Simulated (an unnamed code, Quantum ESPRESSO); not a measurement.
## KF (Pm-3m): third-order response

Which lines does KF (Pm-3m) show in Raman and infrared spectra?

Main program and level: Quantum ESPRESSO 8.0 development, patched; DFT LDA, scalar-relativistic, plane waves, PseudoDojo norm-conserving pseudopotentials.

Most raw output is cut from this account.

## (1) Starting point

It takes space group Pm-3m (No. 221, cubic). Conventional cell: a = 3.259 Å, b = 3.259 Å, c = 3.259 Å, α = 90.00°, β = 90.00°, γ = 90.00°. Nearest to K lie 8 F at 2.82 Å. F has 8 K at 2.82 Å nearest. Farther neighbours and most contacts between anions are not listed.

## (2) A first look

A cheap run with smearing and empty bands tells whether the crystal has a gap, which decides between fixed occupations and smearing later on.

File probe.in:

```
&CONTROL
  calculation = 'scf'
  prefix      = 'x'
  outdir      = './tmp'
  pseudo_dir  = './pseudo'
  tprnfor     = .true.
  tstress     = .true.
  verbosity   = 'high'
/
&SYSTEM
  ibrav       = 0
  nat         = 2
  ntyp        = 2
  ecutwfc     = 84.0
  occupations = 'smearing'
  smearing    = 'gaussian'
  degauss     = 0.01
/
&ELECTRONS
  conv_thr         = 1.0d-07
  mixing_beta      = 0.7
  electron_maxstep = 100
/
ATOMIC_SPECIES
 K      39.0983  K.upf
 F      18.9984  F.upf
CELL_PARAMETERS angstrom
     3.258955000    0.000000000    0.000000000
     0.000000000    3.258955000    0.000000000
     0.000000000    0.000000000    3.258955000
ATOMIC_POSITIONS crystal
 K      0.000000000   0.000000000   0.000000000
 F      0.500000000   0.500000000   0.500000000
K_POINTS automatic
 6 6 6 0 0 0
```

Run with:

```console
$ OMP_NUM_THREADS=1 mpirun -n 2 pw.x -nk 2 -in probe.in > probe.out
```

On 2 MPI ranks of Intel Xeon Platinum 8488C (Sapphire Rapids), shared host.

Numbers from this step:

```
volume per atom   : 17.31 Å³
pressure          : -5.84 GPa
gap on the k-mesh : 5.936 eV
```

A gap of 5.9 eV opens on this mesh, so the crystal is taken as an insulator; the start stands at -5.8 GPa.

## (3) Relaxation

The relaxation runs at a cutoff a fifth above that of the response, since stress converges more slowly with the basis than frequencies do. Forces and stress are brought to rest with tight thresholds.

File relax.in:

```
&CONTROL
  calculation   = 'vc-relax'
  prefix        = 'x'
  outdir        = './tmp'
  pseudo_dir    = './pseudo'
  tprnfor       = .true.
  tstress       = .true.
  forc_conv_thr = 2.0d-05
  etot_conv_thr = 1.0d-07
  nstep         = 40
/
&SYSTEM
  ibrav       = 0
  nat         = 2
  ntyp        = 2
  ecutwfc     = 101
  occupations = 'fixed'
  nbnd        = 10
/
&ELECTRONS
  conv_thr         = 1.0d-11
  mixing_beta      = 0.7
  electron_maxstep = 100
/
&IONS
/
&CELL
  press_conv_thr = 0.2
/
ATOMIC_SPECIES
 K      39.0983  K.upf
 F      18.9984  F.upf
CELL_PARAMETERS angstrom
     3.258955000    0.000000000    0.000000000
     0.000000000    3.258955000    0.000000000
     0.000000000    0.000000000    3.258955000
ATOMIC_POSITIONS crystal
 K      0.000000000   0.000000000   0.000000000
 F      0.500000000   0.500000000   0.500000000
K_POINTS automatic
 6 6 6 0 0 0
```

Run with:

```console
$ OMP_NUM_THREADS=1 mpirun -n 2 pw.x -nk 2 -in relax.in > relax.out
```

The steps of the relaxation:

| step | energy less that of the first step (eV) | largest force (eV/Å) | pressure (GPa) | volume (Å³) |
| --- | --- | --- | --- | --- |
| 1 | 0.0000 | 0.0000 | -5.81 | 34.61 |
| 2 | -0.0349 | 0.0000 | -5.16 | 33.60 |
| 3 | -0.0772 | 0.0000 | -3.89 | 32.11 |
| 4 | -0.1126 | 0.0000 | -1.20 | 29.96 |
| 5 | -0.1152 | 0.0000 | 0.27 | 29.10 |
| 6 | -0.1153 | 0.0000 | -0.01 | 29.26 |
| 7 | -0.1153 | 0.0000 | 0.00 | 29.25 |
| 8 | -0.1152 | 0.0000 | -0.01 | 29.25 |

| conventional cell, symmetrised | before | after | change |
| --- | --- | --- | --- |
| a (Å) | 3.259 | 3.081 | -5.5 % |
| b (Å) | 3.259 | 3.081 | -5.5 % |
| c (Å) | 3.259 | 3.081 | -5.5 % |
| volume (Å³/atom) | 17.31 | 14.62 | -15.5 % |

Final coordinates:

```cif
data_structure
_symmetry_space_group_name_H-M 'P 1'
_symmetry_Int_Tables_number 1
_cell_length_a 3.0810
_cell_length_b 3.0810
_cell_length_c 3.0810
_cell_angle_alpha 90.000
_cell_angle_beta 90.000
_cell_angle_gamma 90.000
_cell_volume 29.25
loop_
_atom_site_label
_atom_site_type_symbol
_atom_site_fract_x
_atom_site_fract_y
_atom_site_fract_z
_atom_site_occupancy
K1 K 0.00000 0.00000 0.00000 1
F2 F 0.50000 0.50000 0.50000 1
```

The last row of the table of steps is pw.x's closing run on a basis chosen anew for the final cell, so its energy can jump.

This step gave:

```
volume per atom   : 14.62 Å³
pressure          : -0.006000 GPa
gap on the k-mesh : 7.256 eV
```

The volume changes by -15.5 % from the cell with which this run began.

## (4) Ground state

Perturbation theory inherits every error of the wavefunctions, so the threshold is set near the limit of the arithmetic. With a gap, occupations are fixed, which also allows the response to an electric field.

File scf.in:

```
&CONTROL
  calculation = 'scf'
  prefix      = 'x'
  outdir      = './tmp'
  pseudo_dir  = './pseudo'
  tprnfor     = .true.
  tstress     = .true.
/
&SYSTEM
  ibrav       = 0
  nat         = 2
  ntyp        = 2
  ecutwfc     = 84.0
  occupations = 'fixed'
  nbnd        = 10
/
&ELECTRONS
  conv_thr         = 1.0d-12
  mixing_beta      = 0.7
  electron_maxstep = 100
/
ATOMIC_SPECIES
 K      39.0983  K.upf
 F      18.9984  F.upf
CELL_PARAMETERS angstrom
     3.081038522    0.000000000    0.000000000
     0.000000000    3.081038522    0.000000000
     0.000000000    0.000000000    3.081038522
ATOMIC_POSITIONS crystal
 K      0.000000000   0.000000000   0.000000000
 F      0.500000000   0.500000000   0.500000000
K_POINTS automatic
 8 8 8 0 0 0
```

Run with:

```console
$ OMP_NUM_THREADS=1 mpirun -n 2 pw.x -nk 2 -in scf.in > scf.out
```

Numbers from this step:

| Property | Result |
| --- | --- |
| pressure | -0.01 GPa |

The cell stands at -0.01 GPa, close enough for phonons.

## (5) Zone-centre response

At q = 0 one unit cell holds all displacements; symmetry groups them into irreducible representations that are solved one by one. The response to a field gives ε∞ and the Born charges, which polar modes need. Third-order response adds the Raman tensors.

File ph.in:

```
phonons
&INPUTPH
  prefix = 'x'
  outdir = './tmp'
  fildyn = 'g.dyn'
  tr2_ph = 1.0d-18
  epsil  = .true.
  lraman = .true.
  elop   = .true.
/
0.000000000000 0.000000000000 0.000000000000
```

Run with:

```console
$ OMP_NUM_THREADS=1 mpirun -n 2 ph.x -nk 2 -in ph.in > ph.out
```

Hardware: 2 MPI ranks.

Numbers from this step:

```yaml
miss_of_the_charge_sum_rule: 6.00e-5 e
largest_acoustic_frequency_at_the_zone_centre_before_the_sum_rule: 1.99 cm⁻¹
highest_optical_zone_centre_mode_no_lo_to_term: 180.9 cm⁻¹
lowest_optical_zone_centre_mode: 180.9 cm⁻¹
mean_high_frequency_dielectric_constant: 2.310
largest_born_charge_in_size_third_of_the_trace: 1.194 e
```

Born charge (rows field, columns displacement), before the sum rule (e), principal values of the symmetric part by kind of site:

| atom | atoms with these values | low | middle | high | mean |
| --- | --- | --- | --- | --- | --- |
| K1 | 1 | 1.19 | 1.19 | 1.19 | 1.19 |
| F2 | 1 | -1.19 | -1.19 | -1.19 | -1.19 |

In full for K1:

```
1.19 0.00 0.00
0.00 1.19 0.00
0.00 0.00 1.19
```

High-frequency dielectric tensor:

```
2.31 0.00 0.00
0.00 2.31 0.00
0.00 0.00 2.31
```

The acoustic modes at Γ come out as far as 2.0 cm⁻¹ from zero, where they should vanish, a small numerical error; the Born charges miss their sum rule by 6.0e-5 e, which is good.

## (6) Modes with the sum rule

A rigid shift of the crystal must cost nothing, but grids and finite bases break this; the acoustic sum rule is imposed before the matrix is diagonalised again. With Born charges the intensities follow, and the static dielectric tensor.

File dynmat.in:

```
&INPUT
  fildyn = 'g.dyn'
  asr    = 'simple'
  fileig = 'dynmat.eig'
  lperm  = .true.
/
```

Run with:

```console
$ dynmat.x -in dynmat.in > dynmat.out
```

This step gave:

| Property | Result |
| --- | --- |
| highest optical zone-centre mode (no LO-TO term) | 180.8 cm⁻¹ |
| lowest optical zone-centre mode | 180.8 cm⁻¹ |
| mean static dielectric constant | 8.045 |

Unit eigenvectors of the mass-weighted matrix after the sum rule; no LO-TO term. Modes at Γ, with each element's share of the kinetic energy:

| mode | frequency (cm⁻¹) | symmetry | K % | F % |
| --- | --- | --- | --- | --- |
| 1 | 0.0 | acoustic | 67 | 33 |
| 2 | 0.0 | acoustic | 67 | 33 |
| 3 | 0.0 | acoustic | 67 | 33 |
| 4 | 180.8 | T1u | 33 | 67 |
| 5 | 180.8 | T1u | 33 | 67 |
| 6 | 180.8 | T1u | 33 | 67 |

Displacements in mode 5 (180.8 cm⁻¹), the largest set to 1:
```
K1   0.00  0.00 -0.49
F2   0.00  0.00  1.00
```

Degenerate modes summed, no LO-TO term. Lines of the infrared spectrum (strongest = 100):

| position (cm⁻¹) | lines merged | label | IR intensity, relative |
| --- | --- | --- | --- |
| 181 | 3 | T1u | 100 |

Static dielectric tensor (ions relaxed, fixed cell):

```
8.04 0.00 0.00
0.00 8.04 0.00
0.00 0.00 8.04
```

The rule moves no optical mode by more than 0.1 cm⁻¹.

## (7) Sum rules set otherwise (asr crystal)

The rule can be imposed in more than one way; the choices should agree where the raw error is small.

File dynmat.in:

```
&INPUT
  fildyn = 'g.dyn'
  asr    = 'crystal'
  fileig = 'dynmat.eig'
  lperm  = .true.
/
```

Run with:

```console
$ dynmat.x -in dynmat.in > dynmat.out
```

This step gave:

```yaml
mean_static_dielectric_constant: 8.044
```

Zone-centre frequencies as printed; negative means imaginary. Modes:

| mode | frequency (cm⁻¹) |
| --- | --- |
| 1 | 0 |
| 2 | 0 |
| 3 | 0 |
| 4 | 180.8 |
| 5 | 180.8 |
| 6 | 180.8 |

Against the first rule no mode moves by more than 0.1 cm⁻¹.

## (8) Sum rules set otherwise: a sum rule for molecules or wires on a crystal

This rule also removes rotations, which suits molecules and not a crystal; it is tried to see the harm.

File dynmat.in:

```
&INPUT
  fildyn = 'g.dyn'
  asr    = 'zero-dim'
  fileig = 'dynmat.eig'
  lperm  = .true.
/
```

Run with:

```console
$ dynmat.x -in dynmat.in > dynmat.out
```

The run ended normally, but on settings that are not sound.

The fault: a sum rule for molecules or wires on a crystal; 2 optical modes are projected out to zero frequency, as if they were rotations, and the static dielectric tensor is spoilt.

For a crystal the rule has to be 'simple' or 'crystal'.

Zone-centre frequencies as printed; negative means imaginary. Modes:

| mode | frequency (cm⁻¹) |
| --- | --- |
| 1 | 0 |
| 2 | 0 |
| 3 | 0 |
| 4 | 0 |
| 5 | 0 |
| 6 | 180.8 |

## (9) The LO-TO splitting (1 0 0)

A longitudinal polar mode sets up a macroscopic field that stiffens it; the term hangs on the direction from which q goes to zero.

File dynmat.in:

```
&INPUT
  fildyn = 'g.dyn'
  asr    = 'simple'
  fileig = 'dynmat.eig'
  q(1)   = 1.0
  q(2)   = 0.0
  q(3)   = 0.0
/
```

Run with:

```console
$ dynmat.x -in dynmat.in > dynmat.out
```

Hardware: 1 thread.

This step gave:

- highest mode moved by the LO-TO term: 337.5 cm⁻¹

Zone-centre frequencies as printed; negative means imaginary. Modes:

| mode | frequency (cm⁻¹) |
| --- | --- |
| 1 | 0 |
| 2 | 0 |
| 3 | 0 |
| 4 | 180.8 |
| 5 | 180.8 |
| 6 | 337.5 |

The field moves one mode, from 181 to 338 cm⁻¹; the others stay.

## (10) The same in the unnamed code

A second program on the same cell, potentials, cutoff and meshes tests the implementation of the phonon response, not its convergence. Its field response is summed in its own way. Its k mesh is centred on Γ.

This step: DFT LDA, scalar-relativistic, plane waves, PseudoDojo norm-conserving pseudopotentials (unnamed code).

File input.yaml:

```yaml
crystal:
  lattice:
    - [3.081038522, 0.0, 0.0]
    - [0.0, 3.081038522, 0.0]
    - [0.0, 0.0, 3.081038522]
  atoms:
    - { symbol: K, position: [0.0, 0.0, 0.0] }
    - { symbol: F, position: [0.5, 0.5, 0.5] }
kpoints:
  mp_grid: { grid: [8, 8, 8] }
hamiltonian:
  xc: lda
  pseudopotentials: { kind: nc, accuracy: standard }
scf:
  occupations: { method: fixed }
output:
  eigenvalues: true
basis:
  ecutwfc: 1142.878
phonons:
  method: dfpt
  dielectric: true
  rigid_motions: translations
  raman: true
```

Run with:

```console
$ dft run input.yaml --threads 2 --pin off --max-ram 4096MiB --backend cpu --events-out ev --progress --plain --runs-dir out
```

Elapsed: 46 s, on 2 threads; peak memory 0.68 GiB; 92 s of CPU time.

Read from the output:

* sum-rule residual before enforcement: 5.40e-5 eV/Å²
* miss of the charge sum rule: 8.99e-6 e
* highest optical zone-centre mode (no LO-TO term): 180.9 cm⁻¹
* lowest optical zone-centre mode: 180.9 cm⁻¹
* mean static dielectric constant: 8.040

Transverse modes. Lines of the infrared spectrum (strongest = 100):

| position (cm⁻¹) | label | IR intensity ((D/Å)²/amu), degenerate modes summed, relative |
| --- | --- | --- |
| 181 | T1u | 100 |

## (11) Side by side: QE PseudoDojo and the unnamed code, PseudoDojo

Worked out from the results:

- root-mean-square difference: 0.08 cm⁻¹
- largest difference: 0.08 cm⁻¹

Frequencies side by side, by row:

| q (reciprocal lattice) | mode | QE PseudoDojo (cm⁻¹) | unnamed code, PseudoDojo (cm⁻¹) |
| --- | --- | --- | --- |
| 0 0 0 | 1 | 0 | 0 |
| 0 0 0 | 2 | 0 | 0 |
| 0 0 0 | 3 | 0 | 0 |
| 0 0 0 | 4 | 180.8 | 180.9 |
| 0 0 0 | 5 | 180.8 | 180.9 |
| 0 0 0 | 6 | 180.8 | 180.9 |

The two runs side by side. Further quantities:

| quantity | QE PseudoDojo | unnamed code, PseudoDojo |
| --- | --- | --- |
| mean ε∞ | 2.31 | 2.31 |
| largest Born charge in size (e; the first before, the second after the charge sum rule) | 1.194 | 1.194 |
| summed IR intensity ((D/Å)²/amu) | 7.715 | 7.716 |

At the zone centre the largest difference (acoustic modes at Γ apart) is 0.04 % of the highest mode.

## (12) Outcome

| Property | Result |
| --- | --- |
| space group after relaxation | Pm-3m |
| volume per atom | 14.6 Å³ |
| gap on the k-mesh | 7.26 eV |
| highest optical zone-centre mode (no LO-TO term) | 180.8 cm⁻¹ |
| highest mode moved by the LO-TO term | 337.5 cm⁻¹ |
| mean high-frequency dielectric constant | 2.31 |
| largest Born charge in size (third of the trace) | 1.19 e |
| mean static dielectric constant | 8.04 |
| imaginary optical modes at the zone centre (no q mesh in this session) | none |
| largest difference from the unnamed code, PseudoDojo | 0.08 cm⁻¹ |

In words: No mode is Raman active in this structure; the strongest infrared line lies at 181 cm⁻¹. At the LDA level the optical modes of KF (Pm-3m) at the zone centre (no LO-TO term) lie at 181 cm⁻¹. Along the directions run, the highest mode that the macroscopic field moves lies at 337 cm⁻¹. Lattice motion raises the mean dielectric constant from 2.310 to 8.045. The Born charge of K is 1.194 e against a formal charge of +1, somewhat above it. The Lyddane-Sachs-Teller relation holds: (ωLO/ωTO)² is 3.48 and ε₀/ε∞ is 3.48. QE PseudoDojo and the unnamed code, PseudoDojo agree to 0.08 cm⁻¹ (0.04 % of the highest mode compared) on all solved modes but the acoustic ones at Γ, without the LO-TO term. These are harmonic frequencies at zero temperature: anharmonic shifts and linewidths and thermal expansion are left out. The build is a development version in which the Raman tensors of release 7.5 are mended; dynmat.x leaves out the electro-optic term of LO lines. The structure comes from a database and need not be the phase that is stable at ambient conditions.

[Host names and launcher messages were left out of these logs when they were recorded.]

[Logs are printed without paths, hosts, clocks, repeated set-up lines and the standing remarks that a program may print on its own settings, such as how far it seeks lower states.]

[Hosts, paths, dates, database ids (printed as entryN), source tags and the programs' standing remarks are cut or masked in the printed files.]
